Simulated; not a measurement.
# Si_Ga (0) in a 72-atom cell of GaN (P6_3mc)

How does the lattice of GaN (P6_3mc) respond to Si_Ga at charge 0, and which states lie at the filling edge? The model is a cell of 72 host atoms with 1 Ga taken out and 1 Si put in.

Calculated with an electronic-structure code; plane-wave PAW DFT, r2SCAN; relaxation and single points of a defect supercell.

## 1. Starting point

The cell holds 72 atoms: 35 Ga, 36 N and 1 Si. Cell: a = 9.550 Å, b = 9.550 Å, c = 10.368 Å, α = 90.0°, β = 90.0°, γ = 120.0°. It derives from GaN (space group P6_3mc). Nearest the centre at fractional (0.444, 0.556, 0.500): Si34 at 0.00 Å, N11 at 1.95 Å, N43 at 1.95 Å, N35 at 1.95 Å, N40 at 1.95 Å, Ga9 at 3.18 Å, Ga13 at 3.18 Å, Ga41 at 3.18 Å.

As a file:

```xyz
72
Lattice="9.5498 0.0000 0.0000 -4.7749 8.2704 0.0000 0.0000 0.0000 10.3677" Properties=species:S:1:pos:R:3 pbc="T T T"
Ga    1.5916    0.9189    2.5873
Ga    0.0000    1.8379    5.1792
N     1.5916    0.9189    4.5405
N     0.0000    1.8379    1.9486
Ga    1.5916    0.9189    7.7711
Ga    0.0000    1.8379   10.3630
N     1.5916    0.9189    9.7243
N     0.0000    1.8379    7.1324
Ga    0.0000    3.6757    2.5873
Ga   -1.5916    4.5947    5.1792
N     0.0000    3.6757    4.5405
N    -1.5916    4.5947    1.9486
Ga    0.0000    3.6757    7.7711
Ga   -1.5916    4.5947   10.3630
N     0.0000    3.6757    9.7243
N    -1.5916    4.5947    7.1324
Ga   -1.5916    6.4325    2.5873
Ga   -3.1833    7.3515    5.1792
N    -1.5916    6.4325    4.5405
N    -3.1833    7.3515    1.9486
Ga   -1.5916    6.4325    7.7711
Ga   -3.1833    7.3515   10.3630
N    -1.5916    6.4325    9.7243
N    -3.1833    7.3515    7.1324
Ga    4.7749    0.9189    2.5873
Ga    3.1833    1.8379    5.1792
N     4.7749    0.9189    4.5405
N     3.1833    1.8379    1.9486
Ga    4.7749    0.9189    7.7711
Ga    3.1833    1.8379   10.3630
N     4.7749    0.9189    9.7243
N     3.1833    1.8379    7.1324
Ga    3.1833    3.6757    2.5873
Si    1.5916    4.5947    5.1792
N     3.1833    3.6757    4.5405
N     1.5916    4.5947    1.9486
Ga    3.1833    3.6757    7.7711
Ga    1.5916    4.5947   10.3630
N     3.1833    3.6757    9.7243
N     1.5916    4.5947    7.1324
Ga    1.5916    6.4325    2.5873
Ga    0.0000    7.3515    5.1792
N     1.5916    6.4325    4.5405
N     0.0000    7.3515    1.9486
Ga    1.5916    6.4325    7.7711
Ga    0.0000    7.3515   10.3630
N     1.5916    6.4325    9.7243
N     0.0000    7.3515    7.1324
Ga    7.9582    0.9189    2.5873
Ga    6.3665    1.8379    5.1792
N     7.9582    0.9189    4.5405
N     6.3665    1.8379    1.9486
Ga    7.9582    0.9189    7.7711
Ga    6.3665    1.8379   10.3630
N     7.9582    0.9189    9.7243
N     6.3665    1.8379    7.1324
Ga    6.3665    3.6757    2.5873
Ga    4.7749    4.5947    5.1792
N     6.3665    3.6757    4.5405
N     4.7749    4.5947    1.9486
Ga    6.3665    3.6757    7.7711
Ga    4.7749    4.5947   10.3630
N     6.3665    3.6757    9.7243
N     4.7749    4.5947    7.1324
Ga    4.7749    6.4325    2.5873
Ga    3.1833    7.3515    5.1792
N     4.7749    6.4325    4.5405
N     3.1833    7.3515    1.9486
Ga    4.7749    6.4325    7.7711
Ga    3.1833    7.3515   10.3630
N     4.7749    6.4325    9.7243
N     3.1833    7.3515    7.1324
```

The host's dielectric constants go in as inputs: (5.83, 5.83, 6.02) for the electrons alone, (10.10, 10.10, 11.19) with the ions, computed on the host (DFPT, PBEsol, on the r2SCAN cell), and a cell off the functional's own equilibrium shifts the ionic part.

The cell's shortest repeat is 9.5 Å.

Spin is on, and the cell's moment is fixed at 1 μB.

## 2. Geometry, r2SCAN

Each atom starts 0.05 Å or so off its site in a random direction: a symmetric start keeps its symmetry, and would miss off-centre moves and Jahn–Teller distortions. Forces are taken at one point at (¼, ¼, ¼). The electron count is odd, so at least one spin is unpaired; this run locks the moment at 1 μB.

Input file q0_M1.relax/input.yaml:

```yaml
crystal:
  lattice:
    - [9.54981763, 0.0, 0.0]
    - [-4.77490882, 8.27038467, 0.0]
    - [0.0, 0.0, 10.36766323]
  atoms:
    - { symbol: Ga, position: [0.22222222, 0.11111111, 0.24955312] }
    - { symbol: Ga, position: [0.11111111, 0.22222222, 0.49955312] }
    - { symbol: "N", position: [0.22222222, 0.11111111, 0.43794688] }
    - { symbol: "N", position: [0.11111111, 0.22222222, 0.18794688] }
    - { symbol: Ga, position: [0.22222222, 0.11111111, 0.74955312] }
    - { symbol: Ga, position: [0.11111111, 0.22222222, 0.99955312] }
    - { symbol: "N", position: [0.22222222, 0.11111111, 0.93794688] }
    - { symbol: "N", position: [0.11111111, 0.22222222, 0.68794688] }
    - { symbol: Ga, position: [0.22222222, 0.44444444, 0.24955312] }
    - { symbol: Ga, position: [0.11111111, 0.55555556, 0.49955312] }
    - { symbol: "N", position: [0.22222222, 0.44444444, 0.43794688] }
    - { symbol: "N", position: [0.11111111, 0.55555556, 0.18794688] }
    - { symbol: Ga, position: [0.22222222, 0.44444444, 0.74955312] }
    - { symbol: Ga, position: [0.11111111, 0.55555556, 0.99955312] }
    - { symbol: "N", position: [0.22222222, 0.44444444, 0.93794688] }
    - { symbol: "N", position: [0.11111111, 0.55555556, 0.68794688] }
    - { symbol: Ga, position: [0.22222222, 0.77777778, 0.24955312] }
    - { symbol: Ga, position: [0.11111111, 0.88888889, 0.49955312] }
    - { symbol: "N", position: [0.22222222, 0.77777778, 0.43794688] }
    - { symbol: "N", position: [0.11111111, 0.88888889, 0.18794688] }
    - { symbol: Ga, position: [0.22222222, 0.77777778, 0.74955312] }
    - { symbol: Ga, position: [0.11111111, 0.88888889, 0.99955312] }
    - { symbol: "N", position: [0.22222222, 0.77777778, 0.93794688] }
    - { symbol: "N", position: [0.11111111, 0.88888889, 0.68794688] }
    - { symbol: Ga, position: [0.55555556, 0.11111111, 0.24955312] }
    - { symbol: Ga, position: [0.44444444, 0.22222222, 0.49955312] }
    - { symbol: "N", position: [0.55555556, 0.11111111, 0.43794688] }
    - { symbol: "N", position: [0.44444444, 0.22222222, 0.18794688] }
    - { symbol: Ga, position: [0.55555556, 0.11111111, 0.74955312] }
    - { symbol: Ga, position: [0.44444444, 0.22222222, 0.99955312] }
    - { symbol: "N", position: [0.55555556, 0.11111111, 0.93794688] }
    - { symbol: "N", position: [0.44444444, 0.22222222, 0.68794688] }
    - { symbol: Ga, position: [0.55555556, 0.44444444, 0.24955312] }
    - { symbol: Si, position: [0.44444444, 0.55555556, 0.49955312] }
    - { symbol: "N", position: [0.55555556, 0.44444444, 0.43794688] }
    - { symbol: "N", position: [0.44444444, 0.55555556, 0.18794688] }
    - { symbol: Ga, position: [0.55555556, 0.44444444, 0.74955312] }
    - { symbol: Ga, position: [0.44444444, 0.55555556, 0.99955312] }
    - { symbol: "N", position: [0.55555556, 0.44444444, 0.93794688] }
    - { symbol: "N", position: [0.44444444, 0.55555556, 0.68794688] }
    - { symbol: Ga, position: [0.55555556, 0.77777778, 0.24955312] }
    - { symbol: Ga, position: [0.44444444, 0.88888889, 0.49955312] }
    - { symbol: "N", position: [0.55555556, 0.77777778, 0.43794688] }
    - { symbol: "N", position: [0.44444444, 0.88888889, 0.18794688] }
    - { symbol: Ga, position: [0.55555556, 0.77777778, 0.74955312] }
    - { symbol: Ga, position: [0.44444444, 0.88888889, 0.99955312] }
    - { symbol: "N", position: [0.55555556, 0.77777778, 0.93794688] }
    - { symbol: "N", position: [0.44444444, 0.88888889, 0.68794688] }
    - { symbol: Ga, position: [0.88888889, 0.11111111, 0.24955312] }
    - { symbol: Ga, position: [0.77777778, 0.22222222, 0.49955312] }
    - { symbol: "N", position: [0.88888889, 0.11111111, 0.43794688] }
    - { symbol: "N", position: [0.77777778, 0.22222222, 0.18794688] }
    - { symbol: Ga, position: [0.88888889, 0.11111111, 0.74955312] }
    - { symbol: Ga, position: [0.77777778, 0.22222222, 0.99955312] }
    - { symbol: "N", position: [0.88888889, 0.11111111, 0.93794688] }
    - { symbol: "N", position: [0.77777778, 0.22222222, 0.68794688] }
    - { symbol: Ga, position: [0.88888889, 0.44444444, 0.24955312] }
    - { symbol: Ga, position: [0.77777778, 0.55555556, 0.49955312] }
    - { symbol: "N", position: [0.88888889, 0.44444444, 0.43794688] }
    - { symbol: "N", position: [0.77777778, 0.55555556, 0.18794688] }
    - { symbol: Ga, position: [0.88888889, 0.44444444, 0.74955312] }
    - { symbol: Ga, position: [0.77777778, 0.55555556, 0.99955312] }
    - { symbol: "N", position: [0.88888889, 0.44444444, 0.93794688] }
    - { symbol: "N", position: [0.77777778, 0.55555556, 0.68794688] }
    - { symbol: Ga, position: [0.88888889, 0.77777778, 0.24955312] }
    - { symbol: Ga, position: [0.77777778, 0.88888889, 0.49955312] }
    - { symbol: "N", position: [0.88888889, 0.77777778, 0.43794688] }
    - { symbol: "N", position: [0.77777778, 0.88888889, 0.18794688] }
    - { symbol: Ga, position: [0.88888889, 0.77777778, 0.74955312] }
    - { symbol: Ga, position: [0.77777778, 0.88888889, 0.99955312] }
    - { symbol: "N", position: [0.88888889, 0.77777778, 0.93794688] }
    - { symbol: "N", position: [0.77777778, 0.88888889, 0.68794688] }
  host:
    repeats: [3, 3, 2]
    atoms:
      - { symbol: Ga, position: [0.66666667, 0.33333333, 0.49910624] }
      - { symbol: Ga, position: [0.33333333, 0.66666667, 0.99910624] }
      - { symbol: "N", position: [0.66666667, 0.33333333, 0.87589376] }
      - { symbol: "N", position: [0.33333333, 0.66666667, 0.37589376] }
basis:
  ecutwfc: 500
  xc_grid: 2
hamiltonian:
  xc: r2scan
  pseudopotentials: { kind: paw, paw: { folder: soft_1 } }
kpoints:
  mp_grid: { grid: [1, 1, 1], shift: [0.25, 0.25, 0.25] }
magnetization:
  spin_polarized: true
  initial_magnetization: 1
  spin_locking: { lock_magnetization: hard }
scf:
  occupations: { method: fixed }
  max_iter: 80
output:
  forces: true
  charged_corrections:
    epsilon: [5.83, 5.83, 6.02]
    static_epsilon: [10.1, 10.1, 11.19]
    defect_position: [0.444444, 0.555556, 0.499553]
relax:
  f_tol: 0.02
  max_steps: 80
  random_displacement: { amplitude: 0.05, seed: 8877 }
checkpoint:
  write: "../q0_M1.relax.run"
  compress: false
  write_wavefunctions: true
  write_every: 100000
```

Launch:

```bash
$ dft run input.yaml --threads 4 --pin off --max-ram 15073MiB --backend cpu --events-out ev --progress --plain --runs-dir out
```

Numbers of over 12 decimals in the logs are rounded to 6 here.

Output:

```text
[... repeated set-up lines and file paths are left out, and long positions are rounded to six places ...]
Warning: This run holds its total moment fixed (magnetization.spin_locking.lock_magnetization: hard) and mixes its density by anderson or broyden (scf.mixing.algorithm, typed or taken by auto). [...]
Engine: dft, aarch64-unknown-linux-gnu
Pseudopotentials: kind: paw
Pseudopotential: Ga, paw, valence charge 13, recommended cutoff 500 eV (meta_gga), soft_1/Ga.paw
Pseudopotential: N, paw, valence charge 5, recommended cutoff 500 eV (meta_gga), soft_1/N.paw
Pseudopotential: Si, paw, valence charge 4, recommended cutoff 500 eV (meta_gga), soft_1/Si.paw
Functional definition: r2SCAN
  parameter k0 = 0.174
  parameter k1 = 0.065
  parameter a1 = 4.9479
  exchange = r2scan_x(k0 = k0, k1 = k1, a1 = a1)
  correlation = r2scan_c
Crystal: 72 atoms, lattice volume = 818.845 Å³
Basis set: ecut = 500 eV, 20899 PW (Γ), exchange–correlation on 144×144×160 points (8 copies of the dense FFT grid, shifted against one another)
Bands: 392, of which v1, the nominal top of the filled ones, is band 320 counted from 1 (319 counted from 0)
Symmetry: 1 space group operations
k-points: 1
Non-local potential: Ga, projectors of the file, l = 0: 2, l = 1: 2, l = 2: 3, l = 3: 1
Non-local potential: N, projectors of the file, l = 0: 2, l = 1: 2, l = 2: 1
Non-local potential: Si, projectors of the file, l = 0: 2, l = 1: 2, l = 2: 1
PAW form: soft (Blöchl's): semilocal exchange-correlation on the pseudo side does not see the compensation charge
PAW frozen core: Ga, regenerated for the run's functional (the file was generated under x = pbe(κ = 0.804, μ = 0.219515), c = pbe(β = 0.066725))
PAW frozen core: N, regenerated for the run's functional (the file was generated under x = pbe(κ = 0.804, μ = 0.219515), c = pbe(β = 0.066725))
PAW frozen core: Si, regenerated for the run's functional (the file was generated under x = pbe(κ = 0.804, μ = 0.219515), c = pbe(β = 0.066725))
PAW one-centre angular grid: Ga, 590 points (default); XC on 160 Gauss nodes
PAW one-centre angular grid: N, 302 points (default); XC on 160 Gauss nodes
PAW one-centre angular grid: Si, 302 points (default); XC on 160 Gauss nodes
Initial density: superposition of atomic densities (chi_scale 0.1, normalization cell, long waves kept (reshape's long-wave potential 0.14 eV rms))
Starting moments: Σ|m| = 1 μB on 72 of 72 sites
Initial wavefunctions: pseudopotential atomic-orbital guess
Functional: x = r2scan, c = r2scan; τ floored in thin density (d = 2e-4 eV/Å³)
SCF iter   1: F=—  HF=-147214.970484 eV  |F-HF|=—  |Δ(HF+E_count)|=         —  Δρ=5.87e-2 (↑5.70e-2 ↓5.87e-2)  dr2=9.29e1  dr2_τ=2.58e0  dr2_m=2.00e-2  M=1.000 μB ∫|m|=1.035 μB  β_m=1.20  ethr=3.10e-3  ⟨swp⟩=4.0  Hψ=2068  notcnv=0  defer=136
preconditioner: auto → Resta (q_TF=auto, 2.618 Å⁻¹)  ε∞=4.4  [insulator: Δε(μ)=0.771 eV  Ē_g=17.875 eV  n_scr=236 (ndim 8)  ℏωp=32.8 eV  f_vac=0.000  ε∞_Penn≈4.4]
spin=Collinear: Resta preconditioning applied to the charge; magnetization (m = ρ↑ − ρ↓) channel mixes plain (no charge-response kernel on spin).
SCF iter   2: F=—  HF=-147199.523674 eV  |F-HF|=—  |Δ(HF+E_count)|=    1.54e1  Δρ=3.68e-2 (↑3.68e-2 ↓3.64e-2)  dr2=3.30e1  dr2_τ=1.33e-1  dr2_m=1.00e-3  M=1.000 μB ∫|m|=1.091 μB  β_m=1.20  ethr=3.10e-3  ⟨swp⟩=2.0  Hψ=1491  notcnv=0  defer=130  κ⁻¹=1.0e0(r=1)
SCF iter   3: F=—  HF=-147196.616253 eV  |F-HF|=—  |Δ(HF+E_count)|=    2.91e0  Δρ=1.69e-2 (↑1.66e-2 ↓1.69e-2)  dr2=5.04e0  dr2_τ=3.04e-2  dr2_m=2.23e-3  M=1.000 μB ∫|m|=1.124 μB  β_m=1.20  ethr=3.10e-3  ⟨swp⟩=3.0  Hψ=2156  notcnv=0  defer=138  κ⁻¹=7.5e-2(r=2)
SCF iter   4: F=—  HF=-147196.563908 eV  |F-HF|=—  |Δ(HF+E_count)|=   5.23e-2  Δρ=9.58e-3 (↑9.58e-3 ↓9.36e-3)  dr2=1.63e0  dr2_τ=1.55e-2  dr2_m=5.18e-4  M=1.000 μB ∫|m|=1.117 μB  β_m=1.20  ethr=7.89e-4  ⟨swp⟩=2.5  Hψ=869  notcnv=0  defer=140  κ⁻¹=9.5e-3(r=3)
SCF iter   5: F=—  HF=-147196.467327 eV  |F-HF|=—  |Δ(HF+E_count)|=   9.66e-2  Δρ=2.18e-3 (↑2.18e-3 ↓1.88e-3)  dr2=9.71e-2  dr2_τ=5.97e-4  dr2_m=1.67e-3  M=1.000 μB ∫|m|=1.118 μB  β_m=1.20  ethr=2.55e-4  ⟨swp⟩=2.5  Hψ=874  notcnv=0  defer=140  κ⁻¹=4.1e-4(r=4)
SCF iter   6: F=—  HF=-147196.502342 eV  |F-HF|=—  |Δ(HF+E_count)|=   3.50e-2  Δρ=1.77e-3 (↑1.56e-3 ↓1.77e-3)  dr2=3.91e-2  dr2_τ=2.58e-4  dr2_m=1.99e-4  M=1.000 μB ∫|m|=1.126 μB  β_m=1.20  ethr=1.52e-5  ⟨swp⟩=3.0  Hψ=1297  notcnv=0  defer=141  κ⁻¹=2.1e-4(r=5)
SCF iter   7: F=—  HF=-147196.526865 eV  |F-HF|=—  |Δ(HF+E_count)|=   2.45e-2  Δρ=8.30e-4 (↑8.30e-4 ↓6.97e-4)  dr2=9.24e-3  dr2_τ=4.72e-5  dr2_m=1.47e-4  M=1.000 μB ∫|m|=1.119 μB  β_m=1.20  ethr=6.12e-6  ⟨swp⟩=3.0  Hψ=1296  notcnv=0  defer=141  κ⁻¹=9.7e-5(r=6)
SCF iter   8: F=—  HF=-147196.530607 eV  |F-HF|=—  |Δ(HF+E_count)|=   3.74e-3  Δρ=2.35e-4 (↑2.32e-4 ↓2.35e-4)  dr2=1.35e-3  dr2_τ=9.90e-6  dr2_m=1.69e-5  M=1.000 μB ∫|m|=1.118 μB  β_m=1.20  ethr=1.45e-6  ⟨swp⟩=2.0  Hψ=1462  notcnv=0  defer=141  κ⁻¹=2.0e-5(r=7)
SCF iter   9: F=—  HF=-147196.530562 eV  |F-HF|=—  |Δ(HF+E_count)|=   4.51e-5  Δρ=9.83e-5 (↑8.47e-5 ↓9.83e-5)  dr2=1.30e-4  dr2_τ=1.51e-6  dr2_m=3.39e-6  M=1.000 μB ∫|m|=1.120 μB  β_m=1.20  ethr=2.12e-7  ⟨swp⟩=2.5  Hψ=1293  notcnv=0  defer=141  κ⁻¹=2.4e-6(r=8)
[...]
relax step   2: F+E_penalty+E_count = -147198.54444837 eV  Δ(F+E_penalty+E_count) = -2.013e0 eV  max|allowed force component| = 2.522e0 eV/Å  Δτ_max = 0.1001 Å  (8 SCF iters, dr2 threshold 1.00e-4 eV, accepted)
relax step   3: F+E_penalty+E_count = -147199.52115975 eV  Δ(F+E_penalty+E_count) = -9.767e-1 eV  max|allowed force component| = 1.051e0 eV/Å  Δτ_max = 0.1583 Å  (8 SCF iters, dr2 threshold 1.00e-4 eV, accepted)
relax step   4: F+E_penalty+E_count = -147199.59448290 eV  Δ(F+E_penalty+E_count) = -7.332e-2 eV  max|allowed force component| = 1.468e-1 eV/Å  Δτ_max = 0.0387 Å  (6 SCF iters, dr2 threshold 1.00e-4 eV, accepted)
relax step   5: F+E_penalty+E_count = -147199.59994105 eV  Δ(F+E_penalty+E_count) = -5.458e-3 eV  max|allowed force component| = 2.064e-2 eV/Å  Δτ_max = 0.0093 Å  (8 SCF iters, dr2 threshold 1.35e-6 eV, accepted)
[...]
relax step   6: F+E_penalty+E_count = -147199.60011847 eV  Δ(F+E_penalty+E_count) = -1.774e-4 eV  max|allowed force component| = 2.525e-3 eV/Å  Δτ_max = 0.0017 Å  (7 SCF iters, accepted)
NSCF: frozen V_eff on 1 k-points
the band table was solved once a step of the walk had ended and its energy, with any forces and stress, was formed, with the checks that follow a solve (2983 applications of the Hamiltonian). They found nothing against the state; [...]
iter 1 solved again at ethr=1.40e-12 eV; its pass at ethr=3.10e-3 eV (dr2=8.98e-9 eV) is discarded
SCF iter   1: F=—  HF=-147199.600118 eV  |F-HF|=—  |Δ(HF+E_count)|=         —  Δρ=5.93e-7 (↑5.93e-7 ↓5.86e-7)  dr2=8.93e-9  dr2_τ=5.14e-11  dr2_m=4.15e-10  M=1.000 μB ∫|m|=1.114 μB  β_m=1.20  ethr=1.40e-12  ⟨swp⟩=2.0  Hψ=2806  notcnv=0
SCF iter   2: F=-147199.600118 eV  HF=-147199.600118 eV  |F-HF|=8.15e-9  |Δ(HF+E_count)|=   7.71e-9  Δρ=4.25e-7 (↑4.25e-7 ↓4.10e-7)  dr2=5.18e-9  dr2_τ=2.73e-11  dr2_m=1.96e-11  M=1.000 μB ∫|m|=1.114 μB  ethr=1.40e-12  ⟨swp⟩=2.0  Hψ=1431  notcnv=0
SCF 7 converged in 2 iterations: F = -147199.600118 eV  dr2 = 5.18e-9
NSCF: frozen V_eff on 1 k-points
the band table was solved once a step of the walk had ended and its energy, with any forces and stress, was formed, with the checks that follow a solve (2223 applications of the Hamiltonian). They found nothing against the state; [...]
SCF converged after 2 iterations
Stability not checked: this state was not tested for a lower state beside it, because the mixer in use, unlike msr1, does not test its closes by its own steps (another_mixer; see scf.mixing.algorithm and scf.lower_state_search)
Magnetization: 1.0000 μB (320.0000 up, 319.0000 down)
Absolute magnetization: 1.0746 μB (∫|ρ↑−ρ↓|, with the PAW one-centre terms)
Spin contamination: 0.0003 ħ² per cell (⟨S²⟩ above its minimum at these occupations)
Per-site moments (μB) at R_I (Å): [(0.00146316, 0.801044), (0.00210489, 0.798432), (0.014937, 0.798421), [... 69 left out ...]
Free energy (F): -147199.600118 eV
Harris-Foulkes:  -147199.600118 eV  (|F-HF|=8.15e-9)
Internal energy: -147199.600118 eV  (E = F + TS)
E sigma→0 (E₀):  -147199.600118 eV
Fermi energy:    13.162362 (↑ 13.162362, ↓ 9.097786) eV
--- Per-component energies (eV) ---
  E_band       = -535.777109
  E_kinetic    = 8589.834589
  E_local      = -50378.599948  (includes V_loc(G=0)·N_el)
  E_nonlocal   = -1803.279257
  E_hartree    = 31829.766621
  E_xc         = -4169.197553
  E_vxc        = -5039.348737  (∫ρ·V_xc dr)
  E_paw        = -75592.943314  (= ΣΔE_a)
  E_vpaw       = -15838.487308  (= ΣTr[D̂ρ^β])
  E_aug_tail   = 0.000821  (compensation charges beyond the density's cutoff)
  E_vtau       = 274.568798  (kinetic-family band-sum trace: ∫τ·v_τ [+ j·A + Jᵃ·Aᵃ] dr)
  E_ewald      = -55651.184024
  E_core_change = -23.998053  (= ΣΔE_core)
  E_smearing   = -0.000000  (= −TS)
  E_closure    = -0.000000  (closes the sum)
  Σ components = -147199.600118   (vs F -147199.600118, Δ=0.00e0)
--- Forces (eV/Å), atoms counted from 1 ---
  atom   1  Ga     0.00048505    -0.00020698     0.00092632
  atom   2  Ga    -0.00044628    -0.00190270     0.00059341
  [... 6 atoms left out ...]
  atom   9  Ga    -0.00070361    -0.00021144     0.00219509
  [... 1 atom left out ...]
  atom  11  N     -0.00069527     0.00181028    -0.00102141
  [... 1 atom left out ...]
  atom  13  Ga    -0.00106715    -0.00072184    -0.00173589
  [... 19 atoms left out ...]
  atom  33  Ga    -0.00004407     0.00037940     0.00170658
  atom  34  Si    -0.00139521    -0.00222246     0.00077125
  atom  35  N      0.00190686    -0.00084552     0.00009769
  [... 4 atoms left out ...]
  atom  40  N      0.00054095     0.00069311    -0.00026870
  atom  41  Ga     0.00015136    -0.00056490     0.00245615
  [... 1 atom left out ...]
  atom  43  N     -0.00117111    -0.00056005     0.00001596
  [... 1 atom left out ...]
  atom  45  Ga     0.00014315     0.00081948    -0.00104301
  [... 27 atoms left out ...]
  max |Σ_I F_I| component: 2.63e-3 eV/Å
--- Band table (eV) ---
  k-point 0 ↑: bands = ["-7.5877", "-7.0740", "-6.9311", "-6.8996", [... 384 left out ...] "18.5137", "18.6581", "18.7403", "18.8141"]
  k-point 0 ↓: bands = ["-7.5620", "-7.0505", "-6.9079", "-6.8764", [... 384 left out ...] "18.5563", "18.6961", "18.7704", "18.8554"]
--- Relaxed structure (6 steps of the walk, 6 accepted, 0 SCFs on fresh bases) ---
  F+E_penalty+E_count = -147199.60011847 eV   max|allowed force component| = 2.525e-3 eV/Å
  atoms:
    - { symbol: Ga, position: [0.222360, 0.111110, 0.248853] }
    - { symbol: Ga, position: [0.112240, 0.221821, 0.499890] }
    [... 6 atoms left out ...]
    - { symbol: Ga, position: [0.224708, 0.445741, 0.248783] }
    [... 1 atom left out ...]
    - { symbol: N, position: [0.240928, 0.454209, 0.442422] }
    [... 1 atom left out ...]
    - { symbol: Ga, position: [0.221486, 0.444033, 0.746935] }
    [... 19 atoms left out ...]
    - { symbol: Ga, position: [0.554687, 0.445618, 0.248812] }
    - { symbol: Si, position: [0.444641, 0.555717, 0.499211] }
    - { symbol: N, position: [0.546714, 0.453693, 0.442575] }
    [... 4 atoms left out ...]
    - { symbol: N, position: [0.444643, 0.555757, 0.671663] }
    - { symbol: Ga, position: [0.554608, 0.775714, 0.248777] }
    [... 1 atom left out ...]
    - { symbol: N, position: [0.546129, 0.759387, 0.442459] }
    [... 1 atom left out ...]
    - { symbol: Ga, position: [0.556243, 0.778780, 0.746939] }
    [... 27 atoms left out ...]
```

It took 6 min on 4 threads of Arm Neoverse V2, shared host; peak memory 4.9 GiB; 24 min of CPU time.

(Continued in part 2 of 2.)

[Logs are printed without paths, hosts, clocks, repeated set-up lines and the standing remarks that a program may print on its own settings, such as how far it seeks lower states.]

[Hosts, paths, dates, database ids (printed as entryN), source tags and the programs' standing remarks are cut or masked in the printed files.]

[A defect's name tells the site on which it was built; relaxed atoms can leave that site.]

[For some hosts the program warned that the k-mesh of the response run may be too coarse for force constants and the static dielectric constant; such warnings are not shown here.]
